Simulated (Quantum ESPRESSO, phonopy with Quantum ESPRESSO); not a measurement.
# Grüneisen parameters and expansion of Be2C (Fm-3m), part 6 of 8

Aim: how the vibrations of Be2C shift with volume, and the expansion that follows.

Experimental results on record:
- heat capacity C_P per formula unit 43.3 J/mol/K near room temperature (given in “High-Throughput Prediction of Finite-Temperature Properties using the Quasi-Harmonic Approximation”, 2016, arXiv:1603.06924)

Quantum ESPRESSO 7.5; DFT PBE, scalar-relativistic, plane waves, SSSP efficiency pseudopotentials.

So far. Step 5 (Zone-centre response): The Born charges sum to zero within 7.1e-4 e; the rest is removed before use. Acoustic frequencies in this log differ from zero by the error of the sum rule, which ph.x does not impose. Step 6 (Forces on a displaced cell): At this level the gap is 1.17 eV on the k-mesh of the self-consistent run, which can miss the band edges.

The database entry behind the starting cell differs from later determinations by our own check (0.1 to 0.3 % short, probably kX units), so it need not match the best structure at ambient conditions.

**8. Phonons, V/V0 1**

This step: DFT PBE, scalar-relativistic, plane waves, SSSP efficiency pseudopotentials (phonopy with Quantum ESPRESSO 4.10.0 / 7.5).

The job ended after 2.6 min (8 threads of Arm Neoverse V1, shared host).

This step gave:

| Quantity | Value |
| --- | --- |
| point group | m-3m |
| highest frequency | 955.8 cm⁻¹ |
| Debye temperature from the second moment | 1177 K |
| lowest frequency on the path | 0.1 cm⁻¹ |
| zero-point energy | 0.3418 eV/cell |

Phonopy, LO-TO term from ph.x's tensors. The phonon branches at the labelled points (cm⁻¹):

```tsv
point	branch 1	branch 2	branch 3	branch 4	branch 5	branch 6	branch 7	branch 8	branch 9
Γ	0	0	0	636	636	697	697	697	927
halfway	299	299	552	577	595	595	724	724	936
X	399	399	416	604	604	725	725	771	956
halfway	400	409	440	596	625	724	729	759	940
U	400	437	498	570	672	719	726	735	898
jump to K	400	437	498	570	672	719	726	735	898
halfway	317	371	535	583	598	674	698	719	885
Γ	0	0	0	636	636	697	697	697	927
halfway	294	294	456	626	626	676	676	695	898
L	419	419	602	602	623	664	664	790	798
halfway	428	461	506	581	646	671	738	778	829
W	372	446	575	575	621	698	698	828	859
halfway	382	435	461	613	616	699	747	759	924
X	399	399	416	604	604	725	725	771	956
```

The phonon branches as a text plot (rows in cm⁻¹):

```
    936 |****************          ********                  ****
    896 |                **     ***        ****             *
    856 |                  *****               *       *****
    816 |                                       ************
    777 |          *****    **                   ******     *****
    737 |    ***************  ***               *    ***    *****
    697 |****     *        *********************    *   *******
    657 |  **   **       ** **  ******      ************
    617 |*****     ******     ***  ***************      *********
    578 |     *****    **** *******            *  **********
    538 |     ****         *  ***            **     *  **  **
    498 |                ** **                       **
    458 |         *    **  *  **            *       **********
    418 |    *     ********      **             ********     ****
    378 |         ***      ******              *        *********
    339 |       **                         * **
    299 |  ** **                *****       *
    259 |                        **      **
    219 |    *                     **      *
    179 |  **                      **
    139 | *                          *  ***
    100 | *                          *  *
     60 |
     20 |*                            **
         Γ           X  U|K            Γ         L        W     X
```

Harmonic. Thermo, by row:

```tsv
T (K)	F_vib (meV/atom)	S (J/mol-atom/K)	C_V (J/mol-atom/K)
0	114	0	0
50	114	0.02	0.071
100	113.9	0.269	1.016
150	113.6	1.122	3.591
200	112.6	2.61	6.955
250	110.8	4.517	10.19
300	107.9	6.625	12.92
350	103.9	8.788	15.11
400	98.8	10.92	16.82
450	92.6	12.98	18.17
500	85.36	14.96	19.23
550	77.12	16.83	20.07
600	67.93	18.61	20.75
650	57.85	20.29	21.3
700	46.92	21.88	21.75
750	35.18	23.4	22.13
800	22.68	24.84	22.45
850	9.45	26.21	22.71
900	-4.47	27.51	22.94
950	-19.05	28.76	23.13
1000	-34.26	29.95	23.3
```

The modes has structure finer than the step of the table below, so its rows give means over 50 cm⁻¹, whole bins alone (the curve runs from -10 to 994 cm⁻¹). Peaks (cm⁻¹: height): Be 394.2: 0.0174, 451.0: 0.0141, 590.0: 0.0158, 703.7: 0.0225, 855.2: 0.00744; C 596.3: 0.0162, 684.7: 0.0141, 912.1: 0.00302.

Phonopy on the run's constants, 21x21x21 mesh, Gaussian sigma 7.2 cm⁻¹. The modes by wavenumber; means over each step; values in 1/cm⁻¹/cell:

```tsv
wavenumber (cm⁻¹)	Be	C
50	3.3e-5	2.3e-5
100	1.3e-4	8.5e-5
150	2.9e-4	1.9e-4
200	5.8e-4	3.5e-4
250	0.00106	6.1e-4
300	0.00186	9.5e-4
350	0.00446	0.00153
400	0.0139	0.00250
450	0.0120	0.00257
500	0.00778	0.00191
550	0.00799	0.00333
600	0.0125	0.0122
650	0.00922	0.00949
700	0.0192	0.0129
750	0.0111	0.00566
800	0.00385	6.5e-4
850	0.00624	0.00176
900	0.00581	0.00271
950	0.00194	5.6e-4
```

No LO-TO term. Modes at Γ, with each element's share of the kinetic energy:

```tsv
mode	frequency (cm⁻¹)	symmetry	Be %	C %
1	0.0	T1u	60	40
2	0.0	T1u	60	40
3	0.0	T1u	60	40
4	636.2	T1u	40	60
5	636.2	T1u	40	60
6	636.2	T1u	40	60
7	697.1	T2g	100	0
8	697.1	T2g	100	0
9	697.1	T2g	100	0
```

Displacements in mode 6 (636.2 cm⁻¹), the largest set to 1:
```
Be1 -0.29  0.49 -0.67
Be2 -0.29  0.49 -0.67
C3   0.43 -0.73  1.00
```

Displacements in mode 8 (697.1 cm⁻¹), the largest set to 1:
```
Be1  1.00  0.09 -0.11
Be2 -1.00 -0.09  0.11
C3   0.00  0.00  0.00
```

No mode is imaginary beyond numerical noise along the path.

The time given is that of the 2 pw.x runs on displaced cells behind this step.

**9. Self-consistent run, V/V0 1.015**

A tight ground state at this cell gives the energy of this member; its pressure is the stress at this cutoff, which can carry an offset from the finite basis.

This step: DFT PBE, scalar-relativistic, plane waves, SSSP efficiency pseudopotentials (Quantum ESPRESSO 7.5).

System of this step: Be2C. Symmetry: Fm-3m, No. 225, cubic system. Conventional cell: a = 4.354 Å, b = 4.354 Å, c = 4.354 Å, α = 90.00°, β = 90.00°, γ = 90.00°. Nearest to Be lie 4 C at 1.89 Å. C has 8 Be at 1.89 Å nearest. Farther neighbours are not listed.

Input file scf.in:

```
&CONTROL
  calculation = 'scf'
  prefix      = 'x'
  outdir      = './tmp'
  pseudo_dir  = './pseudo'
  tprnfor     = .true.
  tstress     = .true.
/
&SYSTEM
  ibrav       = 0
  nat         = 3
  ntyp        = 2
  ecutwfc     = 60.0
  ecutrho     = 480.0
  occupations = 'fixed'
  nbnd        = 8
/
&ELECTRONS
  conv_thr         = 1.0d-12
  mixing_beta      = 0.7
  electron_maxstep = 100
/
ATOMIC_SPECIES
 Be      9.0122  Be.upf
 C      12.0110  C.upf
CELL_PARAMETERS angstrom
     0.000000000    2.176864892    2.176864892
     2.176864892    0.000000000    2.176864892
     2.176864892    2.176864892    0.000000000
ATOMIC_POSITIONS crystal
 Be     0.250000000   0.250000000   0.250000000
 Be     0.750000000   0.750000000   0.750000000
 C      0.000000000   0.000000000   0.000000000
K_POINTS automatic
 12 12 12 0 0 0
```

The run is started by

```console
$ OMP_NUM_THREADS=1 mpirun -n 8 pw.x -nk 8 -in scf.in > scf.out
```

The program printed:

```text
[banner, memory and clock lines left out]
Program PWSCF v.7.5

     file C.upf: wavefunction(s)  2S 2P renormalized
     Message from routine setup:
     using ibrav=0 with symmetry is DISCOURAGED, use correct ibrav instead

     G-vector sticks info

     bravais-lattice index     =            0
     lattice parameter (alat)  =       5.8176  a.u.
     unit-cell volume          =     139.2262 (a.u.)^3
     number of atoms/cell      =            3
     number of atomic types    =            2
[...]
atom    3 type  2   force =     0.00000000    0.00000000   -0.00000000

     Total force =     0.000000     Total SCF correction =     0.000000

     Computing stress (Cartesian axis) and pressure

          total   stress  (Ry/bohr**3)                   (kbar)     P=      -29.35
  -0.00019949  -0.00000000  -0.00000000          -29.35       -0.00       -0.00
  -0.00000000  -0.00019949  -0.00000000           -0.00      -29.35       -0.00
  -0.00000000  -0.00000000  -0.00019949           -0.00       -0.00      -29.35

     XML data file, charge density, pseudopotentials, collected wavefunctions
[key lines of the parts left out:]
!    total energy              =     -74.98803863 Ry
convergence has been achieved in  20 iterations
```

Elapsed: 5.7 s, on 8 MPI ranks.

At this level the gap is 1.16 eV on the k-mesh of the self-consistent run, which can miss the band edges.

**10. Zone-centre response**

In a polar crystal the Born charges and ε∞ give the long-range dipole term that a finite supercell misses. They are those of this k-mesh and were not tested on a denser one; where the gap is small they converge slowly, and the LO modes with them.

Input file ph.in:

```
phonons
&INPUTPH
  prefix = 'x'
  outdir = './tmp'
  fildyn = 'x.dyn'
  tr2_ph = 1.0d-18
  epsil  = .true.
/
0.000000000 0.000000000 0.000000000
```

scf.in is that of step 9.

The run is started by

```console
$ OMP_NUM_THREADS=1 mpirun -n 8 ph.x -nk 8 -in ph.in > ph.out
```

The program printed:

```text
[banner, memory and clock lines left out]
Program PHONON v.7.5

     ./tmp/x.save/

     file C.upf: wavefunction(s)  2S 2P renormalized

     IMPORTANT: XC functional enforced from input :
     Exchange-correlation= PBE
                           (   1   4   3   4   0   0   0)
     Any further DFT definition will be discarded
     Please, verify this is what you really want

     G-vector sticks info

     Check: negative core charge=   -0.000002
     Reading collected, re-writing distributed wavefunctions in ./tmp/

     Number and degeneracy of irreps per q-point
[...]
freq (    1) =      -0.374195 [THz] =     -12.481796 [cm-1]
     freq (    2) =      -0.374195 [THz] =     -12.481796 [cm-1]
     freq (    3) =      -0.374195 [THz] =     -12.481796 [cm-1]
[...]
freq (    8) =      20.525703 [THz] =     684.663744 [cm-1]
     freq (    9) =      20.525703 [THz] =     684.663744 [cm-1]
 **************************************************************************

     Mode symmetry, O_h (m-3m)  point group:

     freq (   1-   3) =        -12.5  [cm-1]   --> T_1u G_15  G_4- I
     freq (   4-   6) =        618.6  [cm-1]   --> T_1u G_15  G_4- I
     freq (   7-   9) =        684.7  [cm-1]   --> T_2g G_25' G_5+ R
```

Wall time 75 s (8 MPI ranks); 9.9 min of CPU time.

The Born charges sum to zero within 6.8e-4 e; the rest is removed before use. Acoustic frequencies in this log differ from zero by the error of the sum rule, which ph.x does not impose.

**11. A displaced supercell**

One atom (for the harmonic constants) or a pair of atoms (for the cubic ones) is moved by a few hundredths of an ångström; the forces on all atoms give a column of force constants. The threshold is tight because the forces are small.

System of this step: Be2C. The structure is monoclinic, space group Cm (No. 8). The conventional cell has a = 10.664 Å, b = 6.157 Å, c = 6.157 Å, α = 90.00°, β = 125.26°, γ = 90.00°. Nearest to Be lie 4 C at 1.87 to 1.90 Å. Be has 4 C at 1.89 Å nearest. Nearest to Be lie 4 C at 1.89 Å. Be has 4 C at 1.89 Å nearest. Farther neighbours are not listed.

Input file disp-00001.in:

```
&CONTROL
  calculation = 'scf'
  prefix      = 'x'
  outdir      = './tmp'
  pseudo_dir  = './pseudo'
  tprnfor     = .true.
  disk_io     = 'none'
/
&SYSTEM
  ibrav       = 0
  nat         = 24
  ntyp        = 2
  ecutwfc     = 60.0
  ecutrho     = 480.0
  occupations = 'fixed'
  nbnd        = 50
/
&ELECTRONS
  conv_thr         = 1.0d-11
  mixing_beta      = 0.7
  electron_maxstep = 100
/
ATOMIC_SPECIES
 Be      9.0122  Be.upf
 C      12.0110  C.upf
CELL_PARAMETERS angstrom
     0.000000000    4.353729785    4.353729785
     4.353729785    0.000000000    4.353729785
     4.353729785    4.353729785    0.000000000
ATOMIC_POSITIONS crystal
 Be     0.128248281   0.125000000   0.125000000
 Be     0.625000000   0.125000000   0.125000000
 Be     0.125000000   0.625000000   0.125000000
 Be     0.625000000   0.625000000   0.125000000
 Be     0.125000000   0.125000000   0.625000000
 Be     0.625000000   0.125000000   0.625000000
 Be     0.125000000   0.625000000   0.625000000
 Be     0.625000000   0.625000000   0.625000000
 Be     0.375000000   0.375000000   0.375000000
 Be     0.875000000   0.375000000   0.375000000
 Be     0.375000000   0.875000000   0.375000000
 Be     0.875000000   0.875000000   0.375000000
 Be     0.375000000   0.375000000   0.875000000
 Be     0.875000000   0.375000000   0.875000000
 Be     0.375000000   0.875000000   0.875000000
 Be     0.875000000   0.875000000   0.875000000
 C      0.000000000   0.000000000   0.000000000
 C      0.500000000   0.000000000   0.000000000
 C      0.000000000   0.500000000   0.000000000
 C      0.500000000   0.500000000   0.000000000
 C      0.000000000   0.000000000   0.500000000
 C      0.500000000   0.000000000   0.500000000
 C      0.000000000   0.500000000   0.500000000
 C      0.500000000   0.500000000   0.500000000
K_POINTS automatic
 4 4 4 0 0 0
```

The run is started by

```console
$ OMP_NUM_THREADS=1 mpirun -n 4 pw.x -nk 4 -in disp-00001.in > disp-00001.out
```

The program printed:

```text
[banner, memory and clock lines left out]
Program PWSCF v.7.5

     file C.upf: wavefunction(s)  2S 2P renormalized
     Message from routine setup:
     using ibrav=0 with symmetry is DISCOURAGED, use correct ibrav instead

     G-vector sticks info

     bravais-lattice index     =            0
     lattice parameter (alat)  =      11.6352  a.u.
     unit-cell volume          =    1113.8097 (a.u.)^3
     number of atoms/cell      =           24
     number of atomic types    =            2
[...]
atom    1 type  1   force =     0.00016899   -0.00685454   -0.00685454
     atom    2 type  1   force =    -0.00000508    0.00104791    0.00104791
     atom    3 type  1   force =     0.00055176   -0.00046646    0.00049550
[...]
atom   23 type  2   force =    -0.00001250   -0.00002285   -0.00002285
     atom   24 type  2   force =     0.00001370   -0.00002342   -0.00002342

     Total force =     0.011107     Total SCF correction =     0.000003
     Message from routine punch:
     Nothing written, as per user request (disk_io='none')
[key lines of the parts left out:]
!    total energy              =    -599.90383286 Ry
convergence has been achieved in  13 iterations
```

The job ended after 2.3 min (4 MPI ranks).

**12. Phonons, V/V0 1.015**

This step: DFT PBE, scalar-relativistic, plane waves, SSSP efficiency pseudopotentials (phonopy with Quantum ESPRESSO 4.10.0 / 7.5).

Run time: 2.3 min. Hardware: 8 threads.

No mode is imaginary beyond numerical noise along the path. The highest zone-centre mode (no LO–TO term) moved by -1.8 % for a volume change of +1.5 %.

The time given is that of the 2 pw.x runs on displaced cells behind this step.

**13. Self-consistent run, V/V0 0.985**

A tight ground state at this cell gives the energy of this member; its pressure is the stress at this cutoff, which can carry an offset from the finite basis.

This step: DFT PBE, scalar-relativistic, plane waves, SSSP efficiency pseudopotentials (Quantum ESPRESSO 7.5).

System of this step: Be2C. The structure is cubic, space group Fm-3m (No. 225). The conventional cell has a = 4.310 Å, b = 4.310 Å, c = 4.310 Å, α = 90.00°, β = 90.00°, γ = 90.00°. Nearest to Be lie 4 C at 1.87 Å. C has 8 Be at 1.87 Å nearest. Farther neighbours are not listed.

scf.in: that of step 10 with these lines changed.

```diff
@@ -26,5 +26,5 @@
 CELL_PARAMETERS angstrom
-     0.000000000    2.176864892    2.176864892
-     2.176864892    0.000000000    2.176864892
-     2.176864892    2.176864892    0.000000000
+     0.000000000    2.155203108    2.155203108
+     2.155203108    0.000000000    2.155203108
+     2.155203108    2.155203108    0.000000000
 ATOMIC_POSITIONS crystal
```

The run is started by

```console
$ OMP_NUM_THREADS=1 mpirun -n 8 pw.x -nk 8 -in scf.in > scf.out
```

The program printed:

```text
[banner, memory and clock lines left out]
Program PWSCF v.7.5

     file C.upf: wavefunction(s)  2S 2P renormalized
     Message from routine setup:
     using ibrav=0 with symmetry is DISCOURAGED, use correct ibrav instead

     G-vector sticks info

     bravais-lattice index     =            0
     lattice parameter (alat)  =       5.7597  a.u.
     unit-cell volume          =     135.1112 (a.u.)^3
     number of atoms/cell      =            3
     number of atomic types    =            2
[...]
atom    3 type  2   force =    -0.00000000   -0.00000000    0.00000000

     Total force =     0.000000     Total SCF correction =     0.000000

     Computing stress (Cartesian axis) and pressure

          total   stress  (Ry/bohr**3)                   (kbar)     P=       31.41
   0.00021355  -0.00000000   0.00000000           31.41       -0.00        0.00
  -0.00000000   0.00021355   0.00000000           -0.00       31.41        0.00
   0.00000000   0.00000000   0.00021355            0.00        0.00       31.41

     XML data file, charge density, pseudopotentials, collected wavefunctions
[key lines of the parts left out:]
!    total energy              =     -74.98799674 Ry
convergence has been achieved in  15 iterations
```

It took 4.7 s on 8 MPI ranks; 37 s of CPU time.

The run ends at a pressure of 3.14 GPa.

**14. Zone-centre response**

In a polar crystal the Born charges and ε∞ give the long-range dipole term that a finite supercell misses. They are those of this k-mesh and were not tested on a denser one; where the gap is small they converge slowly, and the LO modes with them.

ph.in is that of step 10.

scf.in is that of step 13.

The run is started by

```console
$ OMP_NUM_THREADS=1 mpirun -n 8 ph.x -nk 8 -in ph.in > ph.out
```

The program printed:

```text
[banner, memory and clock lines left out]
Program PHONON v.7.5

     ./tmp/x.save/

     file C.upf: wavefunction(s)  2S 2P renormalized

     IMPORTANT: XC functional enforced from input :
     Exchange-correlation= PBE
                           (   1   4   3   4   0   0   0)
     Any further DFT definition will be discarded
     Please, verify this is what you really want

     G-vector sticks info

     Check: negative core charge=   -0.000002
     Reading collected, re-writing distributed wavefunctions in ./tmp/

     Number and degeneracy of irreps per q-point
[...]
freq (    1) =      -0.361890 [THz] =     -12.071337 [cm-1]
     freq (    2) =      -0.361890 [THz] =     -12.071337 [cm-1]
     freq (    3) =      -0.361890 [THz] =     -12.071337 [cm-1]
[...]
freq (    8) =      21.277122 [THz] =     709.728409 [cm-1]
     freq (    9) =      21.277122 [THz] =     709.728409 [cm-1]
 **************************************************************************

     Mode symmetry, O_h (m-3m)  point group:

     freq (   1-   3) =        -12.1  [cm-1]   --> T_1u G_15  G_4- I
     freq (   4-   6) =        653.7  [cm-1]   --> T_1u G_15  G_4- I
     freq (   7-   9) =        709.7  [cm-1]   --> T_2g G_25' G_5+ R
```

Elapsed: 76 s, on 8 MPI ranks; 10 min of CPU time.

The Born charges sum to zero within 7.2e-4 e; the rest is removed before use. Acoustic frequencies in this log differ from zero by the error of the sum rule, which ph.x does not impose.

**15. Forces on a displaced cell**

One atom (for the harmonic constants) or a pair of atoms (for the cubic ones) is moved by a few hundredths of an ångström; the forces on all atoms give a column of force constants. The threshold is tight because the forces are small.

System of this step: Be2C. It takes space group Cm (No. 8, monoclinic). Conventional cell: a = 10.558 Å, b = 6.096 Å, c = 6.096 Å, α = 90.00°, β = 125.26°, γ = 90.00°. Be has 4 C at 1.85 to 1.88 Å nearest. Nearest to Be lie 4 C at 1.87 Å. Be has 4 C at 1.87 Å nearest. Nearest to Be lie 4 C at 1.87 Å. Farther neighbours are not listed.

disp-00001.in: that of step 11 with these lines changed.

```diff
@@ -26,7 +26,7 @@
 CELL_PARAMETERS angstrom
-     0.000000000    4.353729785    4.353729785
-     4.353729785    0.000000000    4.353729785
-     4.353729785    4.353729785    0.000000000
+     0.000000000    4.310406216    4.310406216
+     4.310406216    0.000000000    4.310406216
+     4.310406216    4.310406216    0.000000000
 ATOMIC_POSITIONS crystal
- Be     0.128248281   0.125000000   0.125000000
+ Be     0.128280929   0.125000000   0.125000000
  Be     0.625000000   0.125000000   0.125000000
```

The run is started by

```console
$ OMP_NUM_THREADS=1 mpirun -n 4 pw.x -nk 4 -in disp-00001.in > disp-00001.out
```

The program printed:

```text
[banner, memory and clock lines left out]
Program PWSCF v.7.5

     file C.upf: wavefunction(s)  2S 2P renormalized
     Message from routine setup:
     using ibrav=0 with symmetry is DISCOURAGED, use correct ibrav instead

     G-vector sticks info

     bravais-lattice index     =            0
     lattice parameter (alat)  =      11.5195  a.u.
     unit-cell volume          =    1080.8893 (a.u.)^3
     number of atoms/cell      =           24
     number of atomic types    =            2
[...]
atom    1 type  1   force =     0.00018588   -0.00737674   -0.00737674
     atom    2 type  1   force =    -0.00000487    0.00107293    0.00107293
     atom    3 type  1   force =     0.00056581   -0.00047031    0.00050594
[...]
atom   23 type  2   force =    -0.00001329   -0.00002445   -0.00002445
     atom   24 type  2   force =     0.00001478   -0.00002512   -0.00002512

     Total force =     0.011900     Total SCF correction =     0.000001
     Message from routine punch:
     Nothing written, as per user request (disk_io='none')
[key lines of the parts left out:]
!    total energy              =    -599.90348587 Ry
convergence has been achieved in  13 iterations
```

It took 2.1 min on 4 MPI ranks; 8.5 min of CPU time.

**16. Phonons, V/V0 0.985**

This step: DFT PBE, scalar-relativistic, plane waves, SSSP efficiency pseudopotentials (phonopy with Quantum ESPRESSO 4.10.0 / 7.5).

Wall time 2.1 min (8 threads); 16 min of CPU time.

No mode is imaginary beyond numerical noise along the path. The highest zone-centre mode (no LO–TO term) moved by +1.8 % for a volume change of -1.5 %.

The time given is that of the 2 pw.x runs on displaced cells behind this step.

(Part 6 of 8 ends here.)

[Logs are printed without paths, hosts, clocks, repeated set-up lines and the standing remarks that a program may print on its own settings, such as how far it seeks lower states.]

[Hosts, paths, dates, database ids (printed as entryN), source tags and the programs' standing remarks are cut or masked in the printed files.]

[A step with changed settings may run another functional than the one named; its input shows which.]

[Of the runs on displaced cells, only some may be shown.]
